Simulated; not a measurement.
# SnPS3 (Pc): from the cell to its phonons, part 2 of 3

Wanted: phonon frequencies of SnPS3 (Pc) and what follows from them.

DFT PBEsol, scalar-relativistic, plane waves, PAW.

So far: Starting point; Bringing the structure to rest.

In doubt: the program warns that the response may not be converged on this k-mesh (step 4), which bears on the force constants and all frequencies.

## Step 3: Tight relaxation

Phonons need a cell at rest on their own settings, so the relaxation is repeated with tight tolerances on forces and stress, using the mesh and the filling of the phonon run that follows.

Contents of input.yaml:

```yaml
crystal:
  lattice:
    - [6.4959461548, 0.0, 0.0037787638]
    - [0.0, 7.4473981341, 0.0]
    - [-6.3027831931, 0.0, 9.1803758435]
  atoms:
    - { symbol: Sn, position: [0.8027024804, 0.3820577424, 0.5257079228] }
    - { symbol: Sn, position: [0.8027024804, 0.6179422576, 0.0257079228] }
    - { symbol: Sn, position: [0.2363391047, 0.1275649264, 0.025746587] }
    - { symbol: Sn, position: [0.2363391047, 0.8724350736, 0.525746587] }
    - { symbol: P, position: [0.8686793978, 0.8624953085, 0.6835218803] }
    - { symbol: P, position: [0.8686793978, 0.1375046915, 0.1835218803] }
    - { symbol: P, position: [0.1332304864, 0.6451040503, 0.8190638485] }
    - { symbol: P, position: [0.1332304864, 0.3548959497, 0.3190638485] }
    - { symbol: S, position: [0.0992644421, 0.0556767328, 0.6921207088] }
    - { symbol: S, position: [0.0992644421, 0.9443232672, 0.1921207088] }
    - { symbol: S, position: [0.9087607702, 0.4460783676, 0.8076655847] }
    - { symbol: S, position: [0.9087607702, 0.5539216324, 0.3076655847] }
    - { symbol: S, position: [0.7039924385, 0.9461338515, 0.7833496837] }
    - { symbol: S, position: [0.7039924385, 0.0538661485, 0.2833496837] }
    - { symbol: S, position: [0.3772108928, 0.7499381697, 0.0194695245] }
    - { symbol: S, position: [0.3772108928, 0.2500618303, 0.5194695245] }
    - { symbol: S, position: [0.6283129097, 0.7471898088, 0.4859874581] }
    - { symbol: S, position: [0.6283129097, 0.2528101912, 0.9859874581] }
    - { symbol: S, position: [0.2866070774, 0.5640225003, 0.7106668017] }
    - { symbol: S, position: [0.2866070774, 0.4359774997, 0.2106668017] }
kpoints:
  mp_grid: { grid: [4, 4, 4] }
hamiltonian:
  xc: pbesol
scf:
  occupations: { method: fixed }
output:
  forces: true
  stress: true
  eigenvalues: true
relax:
  adjacent_minimum: "off"
  f_tol: 0.001
  max_steps: 60
  cell: { stress_tol: 0.01 }
```

On the command line:

```console
dft run input.yaml --threads 16 --pin off --max-ram 61440MiB --backend cuda --events-out ev --progress --plain --runs-dir out
```

Numbers of over 12 decimals in the logs are rounded to 6 here.

Log:

```text
[...]
GPU FFT provider: cuFFT
GPU libraries: cuBLAS 13.8.1, cuFFT 12.4.0, cuSOLVER 12.3.2
[...]
Crystal: 20 atoms, lattice volume = 444.305 Å³
Basis set: ecut = 420 eV, 8685 PW (Γ), exchange–correlation on 90×100×150 points (8 copies of the dense FFT grid, shifted against one another)
[...]
- { symbol: S, position: [0.704066, 0.945958, 0.783430] }
    - { symbol: S, position: [0.704066, 0.054042, 0.283430] }
    - { symbol: S, position: [0.377396, 0.749834, 0.019531] }
    - { symbol: S, position: [0.377396, 0.250166, 0.519531] }
    - { symbol: S, position: [0.628151, 0.747179, 0.485921] }
    - { symbol: S, position: [0.628151, 0.252821, 0.985921] }
    - { symbol: S, position: [0.286499, 0.563891, 0.710650] }
    - { symbol: S, position: [0.286499, 0.436109, 0.210650] }
[key lines of the parts left out:]
SCF converged after 7 iterations
Free energy (F): -37385.637915 eV
Fermi energy:    6.303892 eV
P = ⅓ Tr σ = 0.0004 GPa (0.004 kbar)
```

Elapsed: 9.4 s, on 1 × NVIDIA GB200 with 16 threads of Arm Neoverse V2, shared host; peak memory 1.2 GiB; 15 s of CPU time.

Little changed from the start: no atom moved by 0.005 Å and no cell edge by 0.1 %.

This step gave:

* pressure: 3.64e-4 GPa
* volume per atom: 22.21 Å³

The largest force component left is 0.90 meV/Å and the pressure is 0.000 GPa, within the tolerances set. The cell now holds 22.21 Å³/atom.

## Step 4: Modes at Γ

The zone centre is the only wavevector solved here; it holds the modes that light can see, as far as symmetry allows. The response to a homogeneous field gives the Born charges and the dielectric tensor, and its change with displacement the Raman tensors.

Contents of input.yaml:

```yaml
crystal:
  lattice:
    - [6.4968430959, 0.0, 0.0039569868]
    - [0.0, 7.4464488321, 0.0]
    - [-6.3034005526, 0.0, 9.1785929558]
  atoms:
    - { symbol: Sn, position: [0.8026934793, 0.3821043659, 0.5256460536] }
    - { symbol: Sn, position: [0.8026934793, 0.6178956341, 0.0256460536] }
    - { symbol: Sn, position: [0.236363766, 0.127319553, 0.0256829395] }
    - { symbol: Sn, position: [0.236363766, 0.872680447, 0.5256829395] }
    - { symbol: P, position: [0.8686694692, 0.8624222735, 0.6835218392] }
    - { symbol: P, position: [0.8686694692, 0.1375777265, 0.1835218392] }
    - { symbol: P, position: [0.1332412112, 0.6450067757, 0.8190792508] }
    - { symbol: P, position: [0.1332412112, 0.3549932243, 0.3190792508] }
    - { symbol: S, position: [0.0991858299, 0.0556698973, 0.6921250021] }
    - { symbol: S, position: [0.0991858299, 0.9443301027, 0.1921250021] }
    - { symbol: S, position: [0.9088331456, 0.4459628387, 0.8077136841] }
    - { symbol: S, position: [0.9088331456, 0.5540371613, 0.3077136841] }
    - { symbol: S, position: [0.7040663694, 0.9459584152, 0.7834295069] }
    - { symbol: S, position: [0.7040663694, 0.0540415848, 0.2834295069] }
    - { symbol: S, position: [0.3773963688, 0.7498338075, 0.0195309749] }
    - { symbol: S, position: [0.3773963688, 0.2501661925, 0.5195309749] }
    - { symbol: S, position: [0.6281509907, 0.7471794504, 0.4859209975] }
    - { symbol: S, position: [0.6281509907, 0.2528205496, 0.9859209975] }
    - { symbol: S, position: [0.2864993699, 0.5638911149, 0.7106497515] }
    - { symbol: S, position: [0.2864993699, 0.4361088851, 0.2106497515] }
kpoints:
  mp_grid: { grid: [4, 4, 4] }
hamiltonian:
  xc: pbesol
scf:
  occupations: { method: fixed }
output:
  eigenvalues: true
phonons:
  method: dfpt
  dielectric: true
  rigid_motions: translations
  raman: true
```

Log:

```text
[...]
concurrent solve slots: 12 of 16 are kept, ahead of what memory takes: no pass of the eigensolver takes more rounds on 12
[...]
GPU FFT provider: cuFFT
GPU libraries: cuBLAS 13.8.1, cuFFT 12.4.0, cuSOLVER 12.3.2
[...]
Crystal: 20 atoms, lattice volume = 444.231 Å³
Basis set: ecut = 420 eV, 8685 PW (Γ), exchange–correlation on 90×100×160 points (8 copies of the dense FFT grid, shifted against one another)
Bands: 94, of which v1, the nominal top of the filled ones, is band 74 counted from 1 (73 counted from 0)
Symmetry: 2 space group operations
k-points: 36 of 64 (irreducible under 1 space group operation, time reversal used)
[...]
GPU buffer pool allocated for 180000 grid points (all kernels)
[...]
SCF iter   1: F=—  HF=-37385.677008 eV  |F-HF|=—  |Δ(HF+E_count)|=         —  Δρ=4.47e-3  dr2=1.27e-1  ethr=1.77e-3  ⟨swp⟩=6.0  Hψ=13291  notcnv=0  defer=638
[...]
SCF iter  11: F=-37385.637915 eV  HF=-37385.637915 eV  |F-HF|=2.18e-11  |Δ(HF+E_count)|=  1.16e-10  Δρ=6.03e-8  dr2=2.83e-11  ethr=1.00e-12  ⟨swp⟩=18.8  Hψ=28528  notcnv=0
SCF 1 converged in 11 iterations: F = -37385.637915 eV  dr2 = 2.83e-11
[...]
NSCF: frozen V_eff on 1 k-points
[...]
NSCF: frozen V_eff on 30 k-points, pencils in batches of 32, up to order 376
[...]
DFPT response loops at q = (0, 0, 0) (fractional): preconditioner auto → Resta (q_TF=auto, 2.272 Å⁻¹)  ε∞=6.1 (no band partly filled); β = 1.00, the filter's whole step (`scf.mixing.beta` (0.50) is not read by the response loops at its default; to damp them type it under 1.00, their step now; it binds the ground state too); Anderson in place of MSR1; while a model of the screening serves, it and β = 1 on shorter waves in the place of filter and β
[...]
DFPT response loops at Γ: preconditioner auto → Resta (q_TF=auto, 2.272 Å⁻¹)  ε∞=6.1 (no band partly filled); β = 1.00, the filter's whole step (`scf.mixing.beta` (0.50) is not read by the response loops at its default; to damp them type it under 1.00, their step now; it binds the ground state too); Broyden in place of MSR1
── the response to a field inside a basis, on 12×8×8 k-points: an SCF that follows is theirs, and a resumed run solves both again ──
[...]
GPU FFT provider: cuFFT
GPU libraries: cuBLAS 13.8.1, cuFFT 12.4.0, cuSOLVER 12.3.2
[...]
Bands: 75, of which v1, the nominal top of the filled ones, is band 74 counted from 1 (73 counted from 0)
k-points: 192 of 768 (time reversal used)
[...]
GPU buffer pool allocated for 180000 grid points (all kernels)
GPU transforms: band sums: pruned to the plane-wave sphere, on 45×50×75
Eigensolver: Dense (192 Hₖ)
SCF iter   1: F=—  HF=-37385.406574 eV  |F-HF|=—  |Δ(HF+E_count)|=         —  Δρ=4.60e-4  dr2=2.79e-4  ethr=1.00e-1
[...]
SCF iter   8: F=-37385.406653 eV  HF=-37385.406653 eV  |F-HF|=7.28e-12  |Δ(HF+E_count)|=  8.00e-11  Δρ=4.11e-8  dr2=1.47e-11  ethr=1.00e-12
SCF 1 converged in 8 iterations: F = -37385.406653 eV  dr2 = 1.47e-11
[...]
WARN: field response: ε∞ stands inside a basis, on 12×8×8 points; the force constants stand on the 4×4×4 k-mesh, whose period is 11.53 times the interband length at k = (-0.5000, -0.5000, 0.0000), direct gap 1.899 eV, under 14: take them and everything formed from them as unconverged, and compare with a denser kpoints.mp_grid
SCF converged after 11 iterations
Free energy (F): -37385.637915 eV
[...]
Internal energy: -37385.637915 eV  (E = F + TS)
E sigma→0 (E₀):  -37385.637915 eV
Fermi energy:    6.303892 eV
[...]
--- Band table (eV; the first three rows and the last of 36) ---
  k-point 0: bands = [... 70 lower, 5.6147, 5.9426, 5.9456, 6.0717, 8.1909, 8.4620, 8.7730, 8.8070, ... 16 higher]
  k-point 1: bands = [... 70 lower, 5.5731, 5.7746, 5.9378, 6.0384, 8.3798, 8.6181, 8.8725, 8.9046, ... 16 higher]
  k-point 2: bands = [... 70 lower, 5.6976, 5.6976, 5.9189, 5.9189, 8.6372, 8.6372, 8.8522, 8.8522, ... 16 higher]
  k-point 35: bands = [... 70 lower, 5.5255, 5.5255, 5.9524, 5.9524, 8.7871, 8.7871, 8.9794, 8.9794, ... 16 higher]
--- Phonons (Γ-DFPT): 30 representative perturbations + reference (Σ response iterations 149) ---
  k mesh reduced under 1 symmetry operation, with k and −k counted as one. Each operation leaves every solved perturbation unchanged. A smaller set is not considered because the run solves the response to a homogeneous field
  ASR residual: 1.764e-4 → 0.000e0 eV/Å²; symmetrization residual: 1.161e-8 eV/Å²
  ASR residual per site (eV/Å²): 2.65e-5 2.65e-5 2.15e-5 2.15e-5 1.19e-5 1.19e-5 4.58e-6 4.58e-6 1.76e-4 1.76e-4 1.39e-4 1.39e-4 3.48e-5 3.48e-5 8.73e-5 8.73e-5 2.21e-5 2.21e-5 3.29e-5 3.29e-5
  Γ frequencies (cm⁻¹): 0.00 0.00 0.00 39.24 42.44 43.08 52.39 55.59 59.99 62.83 69.58 70.23 76.88 77.38 85.38 91.64 96.70 97.22 105.05 113.21 115.95 119.56 126.15 134.25 139.37 140.73 149.97 152.29 168.40 171.34 174.90 178.07 184.05 186.79 195.61 202.80 205.09 213.27 228.90 233.15 236.32 243.26 247.65 255.97 260.04 260.86 367.81 367.88 425.02 428.06 533.95 535.92 544.34 547.77 549.51 553.03 563.95 567.43 568.28 576.72
  ε∞ (high-frequency dielectric tensor):
        9.407504     0.000000     0.233156
        0.000000     9.205611     0.000000
        0.233156     0.000000     9.721899
  ε⁰ (static dielectric tensor: ions relaxed, cell fixed):
       41.363738    -0.000000    -4.886130
       -0.000000    36.354207     0.000000
       -4.886130     0.000000    52.069155
  ε⁰ − ε∞ (ionic part):
       31.956235    -0.000000    -5.119286
       -0.000000    27.148596     0.000000
       -5.119286     0.000000    42.347256
  softest optical mode at Γ: 39.24 cm⁻¹; the repairs (sum rule, projections) moved no ω² at Γ by more than (1.23 cm⁻¹)²
  Born effective charges Z* (e; rows j = field, columns β = displacement):
    site 0:
         3.95288    0.16711    0.05347
         0.33681    4.33307    0.40494
         0.17797    0.72903    4.49504
    site 1:
         3.95288   -0.16711    0.05347
        -0.33681    4.33307   -0.40494
         0.17797   -0.72903    4.49504
    site 2:
         4.58280   -0.14201   -0.38345
         0.26058    3.90794    0.17106
         0.01463    0.53639    4.37130
    site 3:
         4.58280    0.14201   -0.38345
        -0.26058    3.90794   -0.17106
         0.01463   -0.53639    4.37130
    site 4:
         2.73162    0.81091    0.05548
         1.17133    1.94438    1.11823
        -0.33098    0.16936    1.44322
    site 5:
         2.73162   -0.81091    0.05548
        -1.17133    1.94438   -1.11823
        -0.33098   -0.16936    1.44322
    site 6:
         1.80090    0.56570    0.27875
         1.19240    1.73026    0.71909
        -0.55083    0.68615    2.59308
    site 7:
         1.80090   -0.56570    0.27875
        -1.19240    1.73026   -0.71909
        -0.55083   -0.68615    2.59308
    site 8:
        -2.27769   -0.04176    0.75285
        -0.46993   -2.84794    0.04019
         0.77029    0.24211   -1.42994
    site 9:
        -2.27769    0.04176    0.75285
         0.46993   -2.84794   -0.04019
         0.77029   -0.24211   -1.42994
    site 10:
        -1.62908   -0.16239    0.74384
[...]
site 11:
[...]
site 12:
[...]
site 13:
[...]
site 14:
[...]
site 15:
[...]
site 16:
        -2.13312    0.49870   -0.29823
         0.71566   -2.20104   -0.69094
        -0.18070   -0.39459   -1.60545
    site 17:
        -2.13312   -0.49870   -0.29823
        -0.71566   -2.20104    0.69094
        -0.18070    0.39459   -1.60545
    site 18:
        -2.28344   -0.71504   -0.21661
        -0.55992   -1.51646    0.17955
         0.14976   -0.07464   -2.67856
    site 19:
        -2.28344    0.71504   -0.21661
         0.55992   -1.51646   -0.17955
         0.14976    0.07464   -2.67856
  Z* charge neutrality: 1.877e-2 e pre-enforcement
  solved inside a basis spanned on kpoints, on 12×8×8 k-points, taken by the longest dipole's decay: ε∞ is read to err by 4.6e-2, Z* by 9.5e-2 e (field_mesh: kpoints solves on kpoints); Z* is corrected for what the basis lacks
  Raman tensors (in the event stream and the table raman_tensors.tsv): an entry may err by 3.3e-1 Å², one of the second-order susceptibility by 6.1e-1 pm/V (basis, points and sum rule); their sum over the sites missed zero by 1.268e-1 Å² ahead of its enforcement
  optical modes at Γ without the LO–TO term, one row a degenerate level:
      ω (cm⁻¹)  modes    IR ((D/Å)²/amu)  static Raman (Å⁴/amu)  depolarisation
         39.24      1             0.7377               209.5568           0.546
         42.44      1             2.5123               168.2554           0.446
         43.08      1             0.0106                44.5558           0.750
         52.39      1             5.4043                29.8632           0.750
         55.59      1             7.6226               889.3080           0.068
         59.99      1             1.4048               127.9196           0.750
         62.83      1            15.7940               370.6327           0.137
         69.58      1             6.7637               314.4226           0.063
         70.23      1             0.2194                52.5812           0.750
         76.88      1            15.1620                65.0383           0.750
         77.38      1            25.3137               390.5845           0.387
         85.38      1             2.1872                83.3792           0.750
         91.64      1             2.7740               322.0317           0.609
         96.70      1             2.4520               426.0164           0.043
         97.22      1             0.0419                 5.5532           0.750
        105.05      1             0.0190                22.7321           0.750
        113.21      1             1.2412                84.6124           0.737
        115.95      1             0.0025                 6.8203           0.750
        119.56      1             0.7209               181.2514           0.658
        126.15      1             0.0004                 3.9825           0.750
        134.25      1             1.0746               225.1378           0.750
        139.37      1             0.1723                90.1719           0.232
        140.73      1             0.2348                68.6684           0.750
        149.97      1             0.0830                77.7489           0.750
        152.29      1             1.0123               271.2931           0.375
        168.40      1             0.6204               457.6177           0.725
        171.34      1             1.1407               527.2675           0.380
        174.90      1             0.6797               117.5870           0.750
        178.07      1             0.0003              1055.5927           0.750
        184.05      1             0.4881               486.4458           0.168
        186.79      1             0.2459               253.9139           0.750
        195.61      1             1.4284               782.2180           0.582
        202.80      1             6.6381                15.7962           0.491
        205.09      1             0.2636               124.1791           0.750
        213.27      1             0.0173                25.9584           0.750
        228.90      1             6.3656               360.7239           0.252
        233.15      1             0.3201               438.9804           0.375
        236.32      1             0.2347               180.5330           0.750
        243.26      1             1.6153                94.0077           0.750
        247.65      1             0.1806               864.1544           0.722
[...]
optical modes at Γ + LO–TO along q̂ = [1.0000, 0.0000, 0.0000]:
      ω (cm⁻¹)  modes    IR ((D/Å)²/amu)  static Raman (Å⁴/amu)  depolarisation
[...]
optical modes at Γ + LO–TO along q̂ = [0.0000, 1.0000, 0.0000]:
      ω (cm⁻¹)  modes    IR ((D/Å)²/amu)  static Raman (Å⁴/amu)  depolarisation
[...]
optical modes at Γ + LO–TO along q̂ = [0.0000, 0.0000, 1.0000]:
      ω (cm⁻¹)  modes    IR ((D/Å)²/amu)  static Raman (Å⁴/amu)  depolarisation
[...]
425.02      1             2.1885                 4.1218           0.750
        430.11      1             4.4787                 5.8147           0.541
        534.08      1             3.3062              1973.2741           0.066
        535.92      1             1.0054               240.3399           0.750
        546.48      1             2.9177              1443.6256           0.465
        547.77      1             1.4363                99.6748           0.750
        550.23      1            17.3412               522.9792           0.269
        553.03      1            20.8092                46.2102           0.750
        564.09      1            13.5450              1634.6815           0.465
        568.28      1             0.0027               475.5514           0.750
        576.72      1             9.9396               222.3454           0.750
        576.87      1            26.4501               313.9986           0.497
```

Elapsed: 3.2 min, on 1 × NVIDIA GB200 with 16 threads; peak memory 28 GiB; 26 min of CPU time.

Reading the cycles: dr2 is the Hartree energy of the density residual (eV), the measure of convergence; HF is the Harris–Foulkes estimate of the energy, which meets the free energy F at convergence.

This step gave:

- sum-rule residual before enforcement: 1.76e-4 eV/Å²
- miss of the charge sum rule: 0.01877 e
- estimated error of the dielectric tensor: 0.04582
- estimated error of the Born charges: 0.09521 e
- point group: m
- highest optical mode at the zone centre (no LO-TO term): 576.7 cm⁻¹
- lowest optical zone-centre mode: 39.24 cm⁻¹
- mean high-frequency dielectric constant: 9.445
- largest Born charge (third of the trace): 4.287 e
- mean static dielectric constant: 43.26
- top of the zone-centre spectrum with the field: 584.2 cm⁻¹

Without the LO-TO term. Patterns of degenerate modes are one choice out of their space. Modes at Γ, with each element's share of the kinetic energy; the lowest 24 and highest 6 of 60:

```csv
mode,frequency (cm⁻¹),symmetry,Sn %,P %,S %
1,0.0,acoustic,48,13,39
2,0.0,acoustic,48,13,39
3,0.0,acoustic,48,13,39
4,39.2,A',96,1,4
5,42.4,A',95,1,4
6,43.1,A'',93,1,6
7,52.4,A'',80,7,13
8,55.6,A',70,7,24
9,60.0,A'',79,6,15
10,62.8,A',76,6,18
11,69.6,A',73,8,19
12,70.2,A'',84,5,11
13,76.9,A'',62,12,26
14,77.4,A',48,11,41
15,85.4,A'',63,8,29
16,91.6,A',7,15,78
17,96.7,A',20,16,64
18,97.2,A'',18,13,69
19,105.0,A'',25,6,69
20,113.2,A',7,9,85
21,116.0,A'',9,5,86
22,119.6,A',2,4,95
23,126.2,A'',5,22,74
24,134.2,A'',1,5,94
55,549.5,A',0,66,34
56,553.0,A'',0,62,38
57,564.0,A',0,63,37
58,567.4,A',0,64,36
59,568.3,A'',0,63,36
60,576.7,A'',0,63,37
```

Displacements in mode 4 (39.2 cm⁻¹), the largest set to 1:
```
Sn1 -0.42 -1.00  0.86
Sn2 -0.42  1.00  0.86
Sn3  0.46  0.73 -0.55
Sn4  0.46 -0.73 -0.55
P5  -0.10 -0.09 -0.15
P6  -0.10  0.09 -0.15
P7   0.12 -0.01 -0.19
P8   0.12  0.01 -0.19
S9   0.11 -0.28 -0.19
S10  0.11  0.28 -0.19
S11  0.02 -0.01  0.00
S12  0.02  0.01  0.00
S13 -0.08  0.04 -0.26
S14 -0.08 -0.04 -0.26
S15 -0.12  0.14 -0.18
S16 -0.12 -0.14 -0.18
```

Displacements in mode 12 (70.2 cm⁻¹), the largest set to 1:
```
Sn1 -0.67 -0.68 -0.12
Sn2  0.67 -0.68  0.12
Sn3 -0.39  1.00 -0.61
Sn4  0.39  1.00  0.61
P5   0.13 -0.40  0.09
P6  -0.13 -0.40 -0.09
P7   0.54 -0.18  0.02
P8  -0.54 -0.18 -0.02
S9  -0.20  0.03  0.16
S10  0.20  0.03 -0.16
S11  0.21 -0.07  0.14
S12 -0.21 -0.07 -0.14
S13  0.23 -0.28  0.38
S14 -0.23 -0.28 -0.38
S15  0.57  0.21 -0.26
S16 -0.57  0.21  0.26
```

(Part 2 of 3 ends here.)

[Logs are printed without paths, hosts, clocks, repeated set-up lines and the standing remarks that a program may print on its own settings, such as how far it seeks lower states.]

[Hosts, paths, dates, database ids (printed as entryN), source tags and the programs' standing remarks are cut or masked in the printed files.]
